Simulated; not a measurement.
# TiRu (Pm-3m): Grüneisen parameters

Wanted: mode Grüneisen parameters of TiRu (Pm-3m).

Calculated with an electronic-structure code; DFT PBEsol, scalar-relativistic, plane waves, PAW; PAW set soft_1.

Report form: the programs' logs are mostly left out.

## Step 1: The starting structure

The structure is cubic, space group Pm-3m (No. 221). The conventional cell has a = 3.046 Å, b = 3.046 Å, c = 3.046 Å, α = 90.00°, β = 90.00°, γ = 90.00°. Nearest to Ti lie 8 Ru at 2.64 Å. Nearest to Ru lie 8 Ti at 2.64 Å. Farther neighbours are not listed.

## Step 2: The dispersion

The cell comes from relaxations at this level that are not shown. Stability and thermal properties need the whole zone. Linear response on a 4×4×4 q mesh gives force constants as far as a supercell of that size would.

The input, input.yaml:

```yaml
crystal:
  lattice:
    - [3.0459098785, 0.0, 0.0]
    - [0.0, 3.0459098785, 0.0]
    - [0.0, 0.0, 3.0459098785]
  atoms:
    - { symbol: Ti, position: [0.5, 0.5, 0.5] }
    - { symbol: Ru, position: [0.0, 0.0, 0.0] }
kpoints:
  mp_grid: { grid: [16, 16, 16] }
hamiltonian:
  xc: pbesol
  pseudopotentials: { kind: paw, paw: { folder: soft_1 }, xc_functional: pbe }
scf:
  occupations: { method: methfessel_paxton, width: 0.2 }
output:
  eigenvalues: true
phonons:
  method: dfpt
  qmesh: [4, 4, 4]
  temperatures: { t_max: 1000, t_step: 50 }
  qpath:
    path:
      - [[0.0, 0.0, 0.0], [0.0, 0.5, 0.0], [0.5, 0.5, 0.0], [0.0, 0.0, 0.0], [0.5, 0.5, 0.5], [0.0, 0.5, 0.0]]
      - [[0.5, 0.5, 0.5], [0.5, 0.5, 0.0]]
    npoints: 10
```

On the command line:

```bash
> dft run input.yaml --threads 4 --pin off --max-ram 10240MiB --backend cpu --events-out ev --progress --plain --runs-dir out
```

It took 3.3 min on 4 threads of AMD EPYC 9R45, shared host; peak memory 3.4 GiB; 12 min of CPU time.

This step gave:

| Quantity | Value |
| --- | --- |
| volume per atom | 14.13 Å³ |
| gap on the k-mesh | 0 eV |
| sum-rule residual before enforcement | 7.42e-5 eV/Å² |
| lowest frequency on the path | 0 cm⁻¹ |
| point group | m-3m |
| highest frequency on the path or at a solved wavevector | 379.9 cm⁻¹ |
| mean frequency | 217.8 cm⁻¹ |
| Debye temperature (second moment) | 419 K |
| logarithmic mean frequency | 208.7 cm⁻¹ |
| highest optical mode at the zone centre (no LO-TO term) | 229.9 cm⁻¹ |
| lowest optical zone-centre mode | 229.9 cm⁻¹ |
| lowest mode on the q mesh (acoustic modes at Γ apart) | 89.05 cm⁻¹ |
| zero-point energy per atom | 40.5 meV |
| heat capacity at 300 K | 22.68 J/(mol atoms K) |
| vibrational entropy at 300 K | 26.10 J/(mol atoms K) |

Frequencies (cm⁻¹) solved at each irreducible wavevector; negative means imaginary. Frequencies by wavevector, by row:

```
q in reciprocal lattice units  star  mode 1  mode 2  mode 3  mode 4  mode 5  mode 6
                        0 0 0     1       0       0       0   229.9   229.9   229.9
                     0 0 0.25     6      89      89   165.2   219.6   219.6   310.6
                     0 0 -0.5     3   168.1   168.1   171.2   171.2   222.3   379.9
                  0 0.25 0.25    12   121.9   140.2   195.7   208.9   264.8   292.6
                  0 0.25 -0.5    12   168.5   184.8   191.9   196.7   253.1   332.7
                  0 -0.5 -0.5     3   169.3   192.4   204.4   204.4   294.3   294.3
               0.25 0.25 0.25     8   165.6   165.6   203.7   260.1   260.1   279.1
               0.25 0.25 -0.5    12   194.4   200.2   202.5   234.8   255.7   307.5
               0.25 -0.5 -0.5     6   206.5   213.5   213.5   244.8   291.8   291.8
               -0.5 -0.5 -0.5     1   228.7   228.7   228.7   277.6   277.6   277.6
```

Symmetry leaves 10 wavevectors to solve. The lowest mode among them, the acoustic zeros apart, lies at q = (0, 0, 0.25) and is real, 89.0 cm⁻¹.

## Step 3: Relaxing at another volume, volume ratio 0.97

The volume is scaled by 0.97 and held; symmetry leaves nothing to relax, so this is a single point. The modes can then be followed against volume.

input.yaml, the sections that differ from step 2:

```yaml
crystal:
  lattice:
    - [3.0151410084, 0.0, 0.0]
    - [0.0, 3.0151410084, 0.0]
    - [0.0, 0.0, 3.0151410084]
  atoms:
    - { symbol: Ti, position: [0.5, 0.5, 0.5] }
    - { symbol: Ru, position: [0.0, 0.0, 0.0] }
output:
  forces: true
  stress: true
  eigenvalues: true
# kpoints, hamiltonian, scf: as in step 2
# phonons: removed
```

Elapsed: 0.66 s, on 4 threads; peak memory 0.42 GiB; 2.1 s of CPU time.

This step gave:

```
pressure        : 7.599 GPa
volume per atom : 13.71 Å³
```

The run ends at a pressure of 7.60 GPa.

## Step 4: Phonons at the other volume, volume ratio 0.97

The phonons are repeated at this volume on the same k and q meshes.

input.yaml, as its differences from that of step 3:

```diff
@@ -16,4 +16,11 @@
 output:
-  forces: true
-  stress: true
   eigenvalues: true
+phonons:
+  method: dfpt
+  qmesh: [4, 4, 4]
+  temperatures: { t_max: 1000, t_step: 50 }
+  qpath:
+    path:
+      - [[0.0, 0.0, 0.0], [0.0, 0.5, 0.0], [0.5, 0.5, 0.0], [0.0, 0.0, 0.0], [0.5, 0.5, 0.5], [0.0, 0.5, 0.0]]
+      - [[0.5, 0.5, 0.5], [0.5, 0.5, 0.0]]
+    npoints: 10
```

Wall time 3.3 min (4 threads); peak memory 3.4 GiB.

Numbers from this step:

* sum-rule residual before enforcement: 2.69e-5 eV/Å²
* highest frequency on the path or at a solved wavevector: 393.4 cm⁻¹
* mean frequency: 229 cm⁻¹
* Debye temperature (second moment): 441 K
* logarithmic mean frequency: 219.3 cm⁻¹
* highest optical mode at the zone centre (no LO-TO term): 246.5 cm⁻¹
* lowest optical zone-centre mode: 246.5 cm⁻¹
* lowest mode on the q mesh (acoustic modes at Γ apart): 93.03 cm⁻¹
* zero-point energy per atom: 42.59 meV
* heat capacity at 300 K: 22.45 J/(mol atoms K)
* vibrational entropy at 300 K: 24.98 J/(mol atoms K)

Frequencies (cm⁻¹) solved at each irreducible wavevector; negative means imaginary. Frequencies by wavevector, by row:

```
q in reciprocal lattice units  star  mode 1  mode 2  mode 3  mode 4  mode 5  mode 6
                        0 0 0     1       0       0       0   246.5   246.5   246.5
                     0 0 0.25     6      93      93   173.6   234.7   234.7   323.4
                     0 0 -0.5     3   176.4   176.4   181.6   181.6   233.3   393.4
                  0 0.25 0.25    12   127.7   144.4   205.8   222.9   283.3   302.3
                  0 0.25 -0.5    12     177   196.8   200.9   203.1   270.4   348.2
                  0 -0.5 -0.5     3   177.6   205.9   211.5   211.5   313.7   313.7
               0.25 0.25 0.25     8   171.9   171.9   214.1   276.6   276.6   291.2
               0.25 0.25 -0.5    12   203.4   206.9   212.7   245.9   273.7   323.7
               0.25 -0.5 -0.5     6   216.7   222.4   222.4     258   309.1   309.1
               -0.5 -0.5 -0.5     1   240.4   240.4   240.4   291.4   291.4   291.4
```

The highest optical mode at the zone centre (no LO-TO term) is 246.5 cm⁻¹, +16.7 cm⁻¹ against the base run.

## Step 5: Relaxing at another volume, volume ratio 1.03

The volume is scaled by 1.03 and held; symmetry leaves nothing to relax, so this is a single point. The modes can then be followed against volume.

input.yaml, the sections that differ from step 4:

```yaml
crystal:
  lattice:
    - [3.0760693635, 0.0, 0.0]
    - [0.0, 3.0760693635, 0.0]
    - [0.0, 0.0, 3.0760693635]
  atoms:
    - { symbol: Ti, position: [0.5, 0.5, 0.5] }
    - { symbol: Ru, position: [0.0, 0.0, 0.0] }
output:
  forces: true
  stress: true
  eigenvalues: true
# kpoints, hamiltonian, scf: as in step 4
# phonons: removed
```

Elapsed: 0.89 s, on 4 threads; peak memory 0.46 GiB.

This step gave:

```
pressure        : -6.480 GPa
volume per atom : 14.55 Å³
```

The run ends at a pressure of -6.48 GPa.

## Step 6: Phonons at the other volume, volume ratio 1.03

input.yaml, as its differences from that of step 5:

```diff
@@ -16,4 +16,11 @@
 output:
-  forces: true
-  stress: true
   eigenvalues: true
+phonons:
+  method: dfpt
+  qmesh: [4, 4, 4]
+  temperatures: { t_max: 1000, t_step: 50 }
+  qpath:
+    path:
+      - [[0.0, 0.0, 0.0], [0.0, 0.5, 0.0], [0.5, 0.5, 0.0], [0.0, 0.0, 0.0], [0.5, 0.5, 0.5], [0.0, 0.5, 0.0]]
+      - [[0.5, 0.5, 0.5], [0.5, 0.5, 0.0]]
+    npoints: 10
```

Wall time 3.4 min (4 threads); peak memory 3.5 GiB.

This step gave:

```
sum-rule residual before enforcement                    : 1.87e-5 eV/Å²
highest frequency on the path or at a solved wavevector : 366.8 cm⁻¹
mean frequency                                          : 206.9 cm⁻¹
Debye temperature (second moment)                       : 398 K
logarithmic mean frequency                              : 198.4 cm⁻¹
highest optical mode at the zone centre (no LO-TO term) : 213.5 cm⁻¹
lowest optical zone-centre mode                         : 213.5 cm⁻¹
lowest mode on the q mesh (acoustic modes at Γ apart)   : 85.18 cm⁻¹
zero-point energy per atom                              : 38.47 meV
heat capacity at 300 K                                  : 22.89 J/(mol atoms K)
vibrational entropy at 300 K                            : 27.25 J/(mol atoms K)
```

Frequencies (cm⁻¹) solved at each irreducible wavevector; negative means imaginary. Frequencies by wavevector, by row:

```
q in reciprocal lattice units  star  mode 1  mode 2  mode 3  mode 4  mode 5  mode 6
                        0 0 0     1       0       0       0   213.5   213.5   213.5
                     0 0 0.25     6    85.2    85.2   157.3     205     205   298.4
                     0 0 -0.5     3   159.9   159.9   161.1   161.1   211.8   366.8
                  0 0.25 0.25    12   116.2   135.9   185.8   195.3     247   282.9
                  0 0.25 -0.5    12   160.3   173.1     183   190.4   236.4     318
                  0 -0.5 -0.5     3     161   179.5   197.2   197.2   275.9   275.9
               0.25 0.25 0.25     8   159.3   159.3   193.2   244.2   244.2   267.7
               0.25 0.25 -0.5    12   185.4   192.7   193.7   223.9   238.4   292.2
               0.25 -0.5 -0.5     6   196.5   204.7   204.7     232   275.3   275.3
               -0.5 -0.5 -0.5     1   217.3   217.3   217.3   264.2   264.2   264.2
```

The highest optical mode at the zone centre (no LO-TO term) is 213.5 cm⁻¹, -16.3 cm⁻¹ against the base run.

## Step 7: Grüneisen parameters

The Grüneisen parameter of a mode is minus the logarithmic change of its frequency with volume, −d ln ω / d ln V; weighted by heat capacity it gives the expansion.

This step gave:

| Property | Result |
| --- | --- |
| bulk modulus | 234.6 GPa |

The phonon branches at the labelled points (cm⁻¹):

```
    point  branch 1  branch 2  branch 3  branch 4  branch 5  branch 6
        Γ         0         0         0       230       230       230
  halfway        89        89       165       220       220       311
        X       168       168       171       171       222       380
  halfway       168       185       192       197       253       333
        M       169       192       204       204       294       294
  halfway       122       140       196       209       265       293
        Γ         0         0         0       230       230       230
  halfway       166       166       204       260       260       279
        R       229       229       229       278       278       278
  halfway       194       200       202       235       256       308
        X       168       168       171       171       222       380
jump to R       229       229       229       278       278       278
  halfway       206       214       214       245       292       292
        M       169       192       204       204       294       294
```

The same for volume x 0.97:

```
point  branch 1  branch 2  branch 3  branch 4  branch 5  branch 6
    Γ         0         0         0       246       246       246
    X       176       176       182       182       233       393
    M       178       206       212       212       314       314
    Γ         0         0         0       246       246       246
    R       240       240       240       291       291       291
    X       176       176       182       182       233       393
    R       240       240       240       291       291       291
    M       178       206       212       212       314       314
```

The same for volume x 1.03:

```
point  branch 1  branch 2  branch 3  branch 4  branch 5  branch 6
    Γ         0         0         0       214       214       214
    X       160       160       161       161       212       367
    M       161       180       197       197       276       276
    Γ         0         0         0       214       214       214
    R       217       217       217       264       264       264
    X       160       160       161       161       212       367
    R       217       217       217       264       264       264
    M       161       180       197       197       276       276
```

Mode Grueneisen parameter -dln(w)/dln(V), modes matched by rank; at Γ the acoustic branches take the value of a neighbouring point of the path. Mode grüneisen parameters along the path, in :

```
    point  branch 1  branch 2  branch 3  branch 4  branch 5  branch 6
        Γ      1.43      1.43      1.40      2.39      2.39      2.39
  halfway      1.46      1.46      1.64      2.25      2.25      1.34
        X      1.63      1.63      2.00      2.00      1.61      1.17
  halfway      1.65      2.14      1.55      1.08      2.24      1.51
        M      1.64      2.29      1.17      1.17      2.14      2.14
  halfway      1.57      1.01      1.70      2.20      2.28      1.10
        Γ      1.49      0.54      1.80      2.39      2.39      2.39
  halfway      1.27      1.27      1.71      2.08      2.08      1.40
        R      1.68      1.68      1.68      1.63      1.63      1.63
  halfway      1.54      1.18      1.56      1.56      2.30      1.71
        X      1.63      1.63      2.00      2.00      1.61      1.17
jump to R      1.68      1.68      1.68      1.63      1.63      1.63
  halfway      1.63      1.38      1.38      1.77      1.92      1.92
        M      1.64      2.29      1.17      1.17      2.14      2.14
```

(dS/dlnV)/C_V. The thermodynamic Grueneisen parameter by temperature:

```
temperature (K)  thermodynamic Grueneisen parameter
             50                                1.52
            100                                1.63
            150                                1.65
            200                                1.66
            250                                1.66
            300                                1.66
            350                                1.66
            400                                1.67
            450                                1.67
            500                                1.67
            550                                1.67
            600                                1.67
            650                                1.67
            700                                1.67
            750                                1.67
            800                                1.67
            850                                1.67
            900                                1.67
            950                                1.67
           1000                                1.67
```

Gamma C_V/(B V) at the static volume. Volume expansion against temperature:

```
temperature (K)  volume expansion (1e-6/K)
             50                       2.29
            100                       9.77
            150                       14.4
            200                       16.8
            250                       18.1
            300                       18.9
            350                       19.4
            400                       19.7
            450                       19.9
            500                       20.1
            550                       20.2
            600                       20.3
            650                       20.4
            700                       20.5
            750                       20.5
            800                       20.5
            850                       20.6
            900                       20.6
            950                       20.6
           1000                       20.6
```

## Step 8: What came out

```json
{"bulk modulus": "235 GPa", "thermodynamic Grüneisen parameter at 300 K": "1.663", "volume expansion at 300 K, estimated": "18.9 × 10⁻⁶ K⁻¹"}
```

**Reading.** By this estimate the volume grows by 18.9 × 10⁻⁶ per kelvin at 300 K. The highest optical mode at Γ goes from 247 to 214 cm⁻¹ as the cell grows, a Grüneisen parameter of 2.40. Mode parameters on the path run from 0.54 to 2.4, with a median of 1.6. Branches are matched by rank, so values near crossings are rough. The expansion is the Grüneisen estimate at the static volume, with the static bulk modulus. With no gap, or one that is small against the smearing, the frequencies hang on the k mesh and the smearing, most of all near Kohn anomalies. The PAW files were made for PBE and serve the other functionals too.

[Logs are printed without paths, hosts, clocks, repeated set-up lines and the standing remarks that a program may print on its own settings, such as how far it seeks lower states.]

[Hosts, paths, dates, database ids (printed as entryN), source tags and the programs' standing remarks are cut or masked in the printed files.]
